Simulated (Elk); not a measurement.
**NiI2: parallel, opposed and spinless runs**

Wanted: the moments of NiI2 and the energy of each order that was tried.

Program: Elk 11.2.3 (patched build). Level of theory: PBE with U = 6.00 eV on Ni d; all-electron APW+lo, Dirac cores, scalar-relativistic bands. Results are calculated unless marked as measured.

Most raw output is cut from this account.

The database entry behind the starting cell differs from later determinations by our own check (c about 0.7 % short), so it need not match the best structure at ambient conditions.

## (1) Set-up

Symmetry: R-3m, No. 166, trigonal system. The conventional cell has a = 3.903 Å, b = 3.903 Å, c = 19.670 Å, α = 90.00°, β = 90.00°, γ = 120.00°. Ni has 6 I at 2.79 Å nearest. Nearest to I lie 3 Ni at 2.79 Å. Farther neighbours and most contacts between anions are not listed.

## (2) Order 1, typed as ferro +

The parallel start comes first: it fits the smallest cell, keeps the most symmetry and shows whether parallel moments form. A Hubbard term is added for the open shell, at a value in common use.

The last three numbers of an atom's line are a seed field in its sphere. It points against the wanted moment and shrinks by the factor reducebf each loop.

The input, elk.in:

```
tasks
  0

xctype
  20

rgkmax
  7.0

nempty
  8

swidth
  0.001837

reducebf
  0.6

epsengy
  1e-05

maxscl
  100

lmaxi
  3

lmaxo
  10

lmaxapw
  10

spinpol
  .true.

sppath
  './'

avec
  3.68780053221 2.12915262994 12.39030429053
  -3.68780053221 2.12915262994 12.39030429053
  0.00000000000 -4.25830525989 12.39030429053

atoms
  2
  'Ni.in'
  1
  0.0000000000 0.0000000000 0.0000000000   0.000000 0.000000 -0.200000
  'I.in'
  2
  0.2500000000 0.2500000000 0.2500000000   0.000000 0.000000 0.000000
  0.7500000000 0.7500000000 0.7500000000   0.000000 0.000000 0.000000

ngridk
  8 8 8

dft+u
  1 1
  1 2 0.220496 0.000000
```

On the command line:

```sh
> OMP_NUM_THREADS=16 elk
```

It took 7 min on 16 threads of Arm Neoverse V2, shared host; peak memory 2.1 GiB.

Spin moment in the muffin-tin sphere by atom:

| atom | spin moment in the muffin-tin sphere (μB) |
| --- | --- |
| Ni1 | -1.59 |
| I2 | -0.14 |
| I3 | -0.14 |

Read from the output:

- density of states at the Fermi level: 1.93e-6 states/eV/cell
- moment between the spheres: -0.1199 μB
- magnetization: -2.000 μB
- final state: ferromagnetic

The seeded moments ended reversed as a whole, which leaves the pattern as it was.

After 37 cycles the largest moment stands at 1.59 μB.

## (3) Start 2: antiferro q=(0,0,1/2) +-

Another pattern of signs weighs the neighbour shells otherwise.

The cell is doubled to 6 atoms to hold this order. Its mesh is chosen so that both cells sample the same points.

The input, elk.in:

```
tasks
  0

xctype
  20

rgkmax
  7.0

nempty
  8

swidth
  0.001837

reducebf
  0.6

epsengy
  1e-05

maxscl
  100

lmaxi
  3

lmaxo
  10

lmaxapw
  10

spinpol
  .true.

sppath
  './'

avec
  3.68780053221 2.12915262994 12.39030429053
  -3.68780053221 2.12915262994 12.39030429053
  0.00000000000 -8.51661051977 24.78060858105

atoms
  2
  'Ni.in'
  2
  0.0000000000 0.0000000000 0.0000000000   0.000000 0.000000 -0.200000
  0.0000000000 0.0000000000 0.5000000000   0.000000 0.000000 0.200000
  'I.in'
  4
  0.2500000000 0.2500000000 0.1250000000   0.000000 0.000000 0.000000
  0.2500000000 0.2500000000 0.6250000000   0.000000 0.000000 0.000000
  0.7500000000 0.7500000000 0.3750000000   0.000000 0.000000 0.000000
  0.7500000000 0.7500000000 0.8750000000   0.000000 0.000000 0.000000

ngridk
  8 8 4

dft+u
  1 1
  1 2 0.220496 0.000000
```

On the command line:

```sh
> OMP_NUM_THREADS=16 elk
```

It took 30 min on 16 threads; peak memory 3.7 GiB; 6 h of CPU time.

Spin moment in the muffin-tin sphere by atom:

| atom | spin moment in the muffin-tin sphere (μB) |
| --- | --- |
| Ni1 | -1.59 |
| Ni2 | 1.59 |
| I3 | -0.05 |
| I4 | 0.05 |
| I5 | 0.05 |
| I6 | -0.05 |

This step gave:

```
density of states at the Fermi level : 8.19e-7 states/eV/cell
moment between the spheres           : 0 μB
magnetization                        : 0 μB
final state                          : antiferromagnetic
```

The seeded moments ended reversed as a whole, which leaves the pattern as it was.

It lies 1.58 meV a seeded atom over the first start, and its largest moment is 1.59 μB against 1.59 μB.

## (4) Run 3 (no spin polarisation)

A run without seeds gives the energy of the state without moments.

The input, elk.in:

```
tasks
  0

xctype
  20

rgkmax
  7.0

nempty
  8

swidth
  0.001837

epsengy
  1e-05

maxscl
  100

lmaxi
  3

lmaxo
  10

lmaxapw
  10

sppath
  './'

avec
  3.68780053221 2.12915262994 12.39030429053
  -3.68780053221 2.12915262994 12.39030429053
  0.00000000000 -4.25830525989 12.39030429053

atoms
  2
  'Ni.in'
  1
  0.0000000000 0.0000000000 0.0000000000   0.000000 0.000000 0.000000
  'I.in'
  2
  0.2500000000 0.2500000000 0.2500000000   0.000000 0.000000 0.000000
  0.7500000000 0.7500000000 0.7500000000   0.000000 0.000000 0.000000

ngridk
  8 8 8

dft+u
  1 1
  1 2 0.220496 0.000000
```

On the command line:

```sh
> OMP_NUM_THREADS=16 elk
```

Wall time 69 s (16 threads); peak memory 1.3 GiB; 12 min of CPU time.

This step gave:

* density of states at the Fermi level: 5.789 states/eV/cell
* final state: non-magnetic (no spin polarisation)

It lies 1716 meV a seeded atom over the first start.

## (5) Ranking

These are free energies at a smearing of 0.05 eV, so its entropy term is in the differences. They are divided by the number of seeded atoms, so that cells of unlike size compare. Wavevectors q in the names are fractions of the reciprocal vectors of the first run's cell.

Orders:

| start | final state | typed order kept | energy over the lowest (meV a seeded atom) | largest sphere moment (μB) | net moment (μB a primitive cell) | DOS at the Fermi level (states/eV a primitive cell) | mesh matched | CPU time (s) |
| --- | --- | --- | --- | --- | --- | --- | --- | --- |
| ferro + | ferromagnetic | yes | 0 | 1.592 | 2 | 0 | yes | 4253 |
| antiferro q=(0,0,1/2) +- | antiferromagnetic | yes | 1.581 | 1.591 | 0 | 0 | yes | 21497 |
| no spin polarisation | non-magnetic | - | 1716 | 0 | 0 | 5.789 | yes | 746.2 |

## (6) Outcome

```
lowest state found                      : ferromagnetic (typed ferro +)
largest site moment                     : 1.59 μB
next state                              : antiferromagnetic, 1.58 meV a seeded atom higher
run without spin seeds, over the lowest : 1716 meV a seeded atom
```

In words: The lowest state found is ferromagnetic, reached from the start ferro +, with moments up to 1.59 μB. The two lowest states lie so close that the mesh, the functional or spin–orbit coupling could swap them. Under a U a spinless open shell is left with part-filled orbitals, which the U penalises, so its energy is no clean measure of what the moments gain. This is the lowest of 3 finished starts, no proof of the ground state. A linearisation energy was not found in some loops, which can move the energies.

[Logs and program files are shortened in this print: banners, set-up blocks, solver, clock and traceback lines can be left out without a mark of their own.]

[Logs are printed without paths, hosts, clocks, repeated set-up lines and the standing remarks that a program may print on its own settings, such as how far it seeks lower states.]

[Hosts, paths, dates, database ids (printed as entryN), source tags and the programs' standing remarks are cut or masked in the printed files.]

[Where a cell is said to come from a database of computed structures, the database is the Materials Project.]
